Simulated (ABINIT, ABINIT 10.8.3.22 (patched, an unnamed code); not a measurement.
# A GW chain in ABINIT: Ca2FeH6 (Fm-3m)

Aim: the G0W0 gap of Ca2FeH6 (Fm-3m) on LDA, step by step.

Program: ABINIT 10.8.3.22 (patched build). Level of theory: LDA and many-body steps on it, plane waves. Results are calculated unless marked as measured.

## (1) The starting structure

It takes space group Fm-3m (No. 225, cubic). The conventional cell has a = 6.992 Å, b = 6.992 Å, c = 6.992 Å, α = 90.00°, β = 90.00°, γ = 90.00°. Nearest to Ca lie 12 H at 2.48 Å. Fe has 6 H at 1.59 Å nearest. Nearest to H lie 1 Fe at 1.59 Å and 4 H at 2.25 Å and 4 Ca at 2.48 Å. Farther neighbours are not listed.

The cell and positions are those that the Materials Project relaxed with its own functionals (PBE, PBE+U or r2SCAN), kept fixed.

## (2) Ground state

This step: ABINIT 10.8.3.22 (patched build); DFT, LDA, plane waves, norm-conserving pseudopotentials.

The ground-state density comes first.

run.abi

```
acell 3*1.0 Angstrom
rprim 
  0.000000000000 3.496077550000 3.496077550000
  3.496077550000 0.000000000000 3.496077550000
  3.496077550000 3.496077550000 0.000000000000
ntypat 3
znucl 20 26 1
natom 9
typat 1 1 2 3 3 3 3 3 3
xred 
  0.250000000000 0.250000000000 0.250000000000
  0.750000000000 0.750000000000 0.750000000000
  0.000000000000 0.000000000000 0.000000000000
  0.771967350000 0.228032650000 0.228032650000
  0.228032650000 0.771967350000 0.771967350000
  0.228032650000 0.771967350000 0.228032650000
  0.771967350000 0.228032650000 0.771967350000
  0.228032650000 0.228032650000 0.771967350000
  0.771967350000 0.771967350000 0.228032650000
pp_dirpath "pseudos"
pseudos "Ca.upf, Fe.upf, H.upf"
ecut 39
ngkpt 6 6 6
nshiftk 1
shiftk 0 0 0
kptopt 1
chksymbreak 0
nband 29
occopt 1
tolvrs 1e-10
nstep 60
prtwf 0
optforces 0
optstress 0
indata_prefix "in"
outdata_prefix "out"
tmpdata_prefix "tmp"
```

On the command line:

```
abinit run.abi > log
```

Numbers of over 12 decimals in the logs are rounded to 6 here.

The program printed:

```text
.Version 10.8.3.22 of ABINIT. v10.8.2 released Aug 2026.

 Symmetries : space group Fm -3 m (#225); Bravais cF (face-center cubic)
================================================================================
 Values of the parameters that define the memory need of the present run
     intxc =       0    ionmov =       0      iscf =       7    lmnmax =       6
     lnmax =       6     mgfft =      54  mpssoang =       3    mqgrid =    3001
     natom =       9  nloc_mem =       1    nspden =       1   nspinor =       1
    nsppol =       1      nsym =      48    n1xccc =    2501    ntypat =       3
    occopt =       1   xclevel =       1
-    mband =          29        mffmem =           1         mkmem =          16
       mpw =        6724          nfft =      157464          nkpt =          16
================================================================================
  Rough estimation (10% accuracy) of disk space for files :
================================================================================

--------------------------------------------------------------------------------
------------- Echo of variables that govern the present computation ------------
--------------------------------------------------------------------------------
 -outvars: echo values of preprocessed input variables --------
            acell      1.8897261259E+00  1.8897261259E+00  1.8897261259E+00 Bohr

      chksymbreak           0
             ecut      3.90000000E+01 Hartree
-          fftalg         112

              ixc       -1012
              kpt      0.00000000E+00  0.00000000E+00  0.00000000E+00
                       1.66666667E-01  0.00000000E+00  0.00000000E+00
                       3.33333333E-01  0.00000000E+00  0.00000000E+00
                       5.00000000E-01  0.00000000E+00  0.00000000E+00
                       1.66666667E-01  1.66666667E-01  0.00000000E+00
                       3.33333333E-01  1.66666667E-01  0.00000000E+00
                       5.00000000E-01  1.66666667E-01  0.00000000E+00
                      -3.33333333E-01  1.66666667E-01  0.00000000E+00
                      -1.66666667E-01  1.66666667E-01  0.00000000E+00
   [... 5 further rows ...]
                      -3.33333333E-01  3.33333333E-01  1.66666667E-01
                      -3.33333333E-01  5.00000000E-01  1.66666667E-01
         kptrlatt        6    0    0      0    6    0      0    0    6
          kptrlen      5.60591067E+01
P           mkmem          16
            natom           9
            nband          29
            ngfft          54      54      54
             nkpt          16
            nstep          60
             nsym          48
           ntypat           3
              occ      2.000000  2.000000  2.000000  2.000000  2.000000  2.000000
                       2.000000  2.000000  2.000000  2.000000  2.000000  2.000000
                       2.000000  2.000000  2.000000  2.000000  2.000000  2.000000
                       2.000000  2.000000  2.000000  0.000000  0.000000  0.000000
                       0.000000  0.000000  0.000000  0.000000  0.000000
        optforces           0
        optstress           0
            prtwf           0
            rprim      0.0000000000E+00  3.4960775500E+00  3.4960775500E+00
[...]
spgroup         225

           tolvrs      1.00000000E-10

             xred      2.5000000000E-01  2.5000000000E-01  2.5000000000E-01
[...]
znucl       20.00000   26.00000    1.00000

================================================================================

 chkinp: Checking input parameters for consistency.

================================================================================
== DATASET  1 ==================================================================
-   mpi_nproc: 1, omp_nthreads: -1 (-1 if OMP is not activated)

--- !DatasetInfo
iteration_state: {dtset: 1, }
dimensions: {natom: 9, nkpt: 16, mband: 29, nsppol: 1, nspinor: 1, nspden: 1, mpw: 6724, }
cutoff_energies: {ecut:  39.0, pawecutdg:  -1.0, }
electrons: {nelect:   4.20000000E+01, charge:   0.00000000E+00, occopt:   1.00000000E+00, tsmear:   1.00000000E-02, }

 Real(R)+Recip(G) space primitive vectors, cartesian coordinates (Bohr,Bohr^-1):
 R(1)=  0.0000000  6.6066291  6.6066291  G(1)= -0.0756816  0.0756816  0.0756816
 R(2)=  6.6066291  0.0000000  6.6066291  G(2)=  0.0756816 -0.0756816  0.0756816
 R(3)=  6.6066291  6.6066291  0.0000000  G(3)=  0.0756816  0.0756816 -0.0756816
 Unit cell volume ucvol=  5.7672632E+02 bohr^3
 Angles (23,13,12)=  6.00000000E+01  6.00000000E+01  6.00000000E+01 degrees

 getcut: wavevector=  0.0000  0.0000  0.0000  ngfft=  54  54  54
         ecut(hartree)=     39.000   => boxcut(ratio)=   2.05660

--- Pseudopotential description ------------------------------------------------
- Ca Generated using ONCVPSP code by D. R. Hamann
- 20.00000  10.00000  180309                  znucl, zion, pspdat
12 -1012 2 -1 1724                            pspcod,pspxc,lmax,lloc,mmax
     nproj     2     2     2
  pspatm : epsatm=   12.51424511
         --- l  ekb(1:nproj) -->
[...]
pspatm: atomic psp has been read  and splines computed

- Fe Generated using ONCVPSP code by D. R. Hamann
- 26.00000  16.00000  180309                  znucl, zion, pspdat
[...]
- H Generated using ONCVPSP code by D. R. Hamann
-  1.00000   1.00000  180309                  znucl, zion, pspdat
12 -1012 1 -1 1180                            pspcod,pspxc,lmax,lloc,mmax
     nproj     2     1     0
  pspatm : epsatm=    0.35439867
         --- l  ekb(1:nproj) -->
[...]
1   -0.275071
 pspatm: atomic psp has been read  and splines computed

   1.77660656E+03                                ecore*ucvol(ha*bohr**3)
--------------------------------------------------------------------------------

_setup2: Arith. and geom. avg. npw (full set) are    6707.625    6707.612

================================================================================

--- !BeginCycle
iteration_state: {dtset: 1, }
solver: {iscf: 7, nstep: 60, nline: 4, wfoptalg: 0, }
tolerances: {tolvrs: 1.00E-10, }

     iter   Etot(hartree)      deltaE(h)  residm     vres2
 ETOT  1  -205.80439538172    -2.058E+02 2.113E-01 3.717E+02
 ETOT  2  -204.91417344095     8.902E-01 2.425E-02 8.351E+03
 ETOT  3  -205.45902997819    -5.449E-01 1.275E-02 5.064E+03
 ETOT  4  -206.05951425544    -6.005E-01 1.498E-02 1.413E+03
 ETOT  5  -206.23753924548    -1.780E-01 2.377E-03 5.197E+01
 ETOT  6  -206.24372444348    -6.185E-03 7.336E-03 1.817E+01
 ETOT  7  -206.24611212144    -2.388E-03 9.198E-04 2.019E-02
 ETOT  8  -206.24611443050    -2.309E-06 1.920E-03 4.349E-03
 ETOT  9  -206.24611480899    -3.785E-07 1.078E-03 1.479E-03
 ETOT 10  -206.24611506499    -2.560E-07 1.619E-03 1.070E-05
 ETOT 11  -206.24611506733    -2.335E-09 7.629E-04 2.868E-07
 ETOT 12  -206.24611506737    -4.326E-11 9.240E-04 1.081E-08
 ETOT 13  -206.24611506739    -2.319E-11 3.728E-04 9.471E-10
 ETOT 14  -206.24611506739    -1.478E-12 4.192E-04 2.894E-10
 ETOT 15  -206.24611506739     2.842E-13 1.803E-04 2.518E-12

 At SCF step   15       vres2   =  2.52E-12 < tolvrs=  1.00E-10 =>converged.

--- !ResultsGS
iteration_state: {dtset: 1, }
comment   : Summary of ground state results
lattice_vectors:
- [  0.0000000,   6.6066291,   6.6066291, ]
- [  6.6066291,   0.0000000,   6.6066291, ]
- [  6.6066291,   6.6066291,   0.0000000, ]
lattice_lengths: [   9.34318,    9.34318,    9.34318, ]
lattice_angles: [ 60.000,  60.000,  60.000, ] # degrees, (23, 13, 12)
lattice_volume:   5.7672632E+02
convergence: {deltae:  2.842E-13, res2:  2.518E-12, residm:  1.803E-04, diffor:  0.000E+00, }
etotal    :  -2.06246115E+02
entropy   :   0.00000000E+00
fermie    :   1.75970476E-01
cartesian_stress_tensor: null
pressure_GPa: null
xred      :
- [  2.5000E-01,   2.5000E-01,   2.5000E-01, Ca]
- [  7.5000E-01,   7.5000E-01,   7.5000E-01, Ca]
- [  0.0000E+00,   0.0000E+00,   0.0000E+00, Fe]
- [  7.7197E-01,   2.2803E-01,   2.2803E-01,  H]
- [  2.2803E-01,   7.7197E-01,   7.7197E-01,  H]
- [  2.2803E-01,   7.7197E-01,   2.2803E-01,  H]
- [  7.7197E-01,   2.2803E-01,   7.7197E-01,  H]
- [  2.2803E-01,   2.2803E-01,   7.7197E-01,  H]
- [  7.7197E-01,   7.7197E-01,   2.2803E-01,  H]
cartesian_forces: null
force_length_stats: {min: null, max: null, mean: null, }

 Integrated electronic density in atomic spheres:
 ------------------------------------------------
 Atom  Sphere_radius  Integrated_density
[...]
================================================================================

 ----iterations are completed or convergence reached----

 Mean square residual over all n,k,spin=   13.666E-07; max=  18.027E-05
 reduced coordinates (array xred) for    9 atoms
[...]
0.228032650000      0.771967350000      0.771967350000
       0.228032650000      0.771967350000      0.228032650000
       0.771967350000      0.228032650000      0.771967350000
       0.228032650000      0.228032650000      0.771967350000
       0.771967350000      0.771967350000      0.228032650000
 rms dE/dt=  0.0000E+00; max dE/dt=  0.0000E+00; dE/dt below (all hartree)
    1       0.000000000000      0.000000000000      0.000000000000
    2       0.000000000000      0.000000000000      0.000000000000
    3       0.000000000000      0.000000000000      0.000000000000
    4       0.000000000000      0.000000000000      0.000000000000
    5       0.000000000000      0.000000000000      0.000000000000
    6       0.000000000000      0.000000000000      0.000000000000
    7       0.000000000000      0.000000000000      0.000000000000
    8       0.000000000000      0.000000000000      0.000000000000
    9       0.000000000000      0.000000000000      0.000000000000

 cartesian coordinates (angstrom) at end:
    1      1.748039     1.748039     1.748039
[...]
5      5.397715     3.496078     3.496078
    6      3.496078     1.594440     3.496078
    7      3.496078     5.397715     3.496078
    8      3.496078     3.496078     1.594440
    9      3.496078     3.496078     5.397715
 length scales=  1.889726125908  1.889726125908  1.889726125908 bohr
              =  1.000000000000  1.000000000000  1.000000000000 angstroms
 prteigrs : about to open file out_EIG
 Fermi (or HOMO) energy (hartree) =   0.17597   Average Vxc (hartree)=  -0.37879
 Eigenvalues (hartree) for nkpt=  16  k points:
 kpt#   1, nband= 29, wtk=  0.00463, kpt=  0.0000  0.0000  0.0000 (reduced coord)
  -2.94252   -1.71077   -1.71077   -1.71077   -1.27156   -1.26909   -0.58631   -0.58631
  -0.58631   -0.57921   -0.57921   -0.57921   -0.10154    0.05071    0.05071    0.06687
   0.06687    0.06687    0.17331    0.17331    0.17331    0.27470    0.27470    0.34363
   0.40119    0.40119    0.40120    0.42628    0.42633
 prteigrs : prtvol=0 or 1, do not print more k-points.

--- !EnergyTerms
iteration_state     : {dtset: 1, }
comment             : Components of total free energy in Hartree
kinetic             :  8.69634979695713E+01
hartree             :  7.03848897437272E+01
xc                  : -3.42666099174876E+01
Ewald energy        : -1.12340003271455E+02
psp_core            :  3.08050196684968E+00
local_psp           : -2.18795017165240E+02
non_local_psp       : -1.27337439335860E+00
total_energy        : -2.06246115067393E+02
total_energy_eV     : -5.61224269883186E+03
band_energy         : -2.67376373641574E+01

== END DATASET(S) ==============================================================
================================================================================

 -outvars: echo values of variables after computation  --------
           etotal     -2.0624611507E+02
            nband          29
             nkpt          16
          spgroup         225
 [... the other variables as echoed above ...]

 Calculation completed.
```

Elapsed: 3.1 min, on 1 MPI rank of Arm Neoverse V1, shared host; peak memory 0.13 GiB.

This step gave:

* total energy: -5612.2427 eV
* gap: 1.208 eV
* k of the valence top: -0.3333, 0.5, 0.1667
* k of the conduction bottom: 0.5, 0.5, 0
* least direct gap: 1.215 eV

The gap is indirect, with the least direct gap 0.007 eV higher.

(Part 1 of 3 ends here.)

[Paths, hosts, dates, memory and timing lines, banners, echoed tables and standing remarks are left out of the program output.]

[Logs are printed without paths, hosts, clocks, repeated set-up lines and the standing remarks that a program may print on its own settings, such as how far it seeks lower states.]

[Runs of the session that timed out or met a known fault of the program may be left out.]

[Hosts, paths, dates, database ids (printed as entryN), source tags and the programs' standing remarks are cut or masked in the printed files.]

[G0W0 gaps are taken among the corrected bands and points alone; a level outside them can change the order at an edge.]

[Where the unnamed code stands beside ABINIT at settings called matched, ABINIT's density can come from a denser mesh and the files from another edition; pairs whose starting gaps differed by over 0.03 eV were left out, so agreement reads better than it is.]
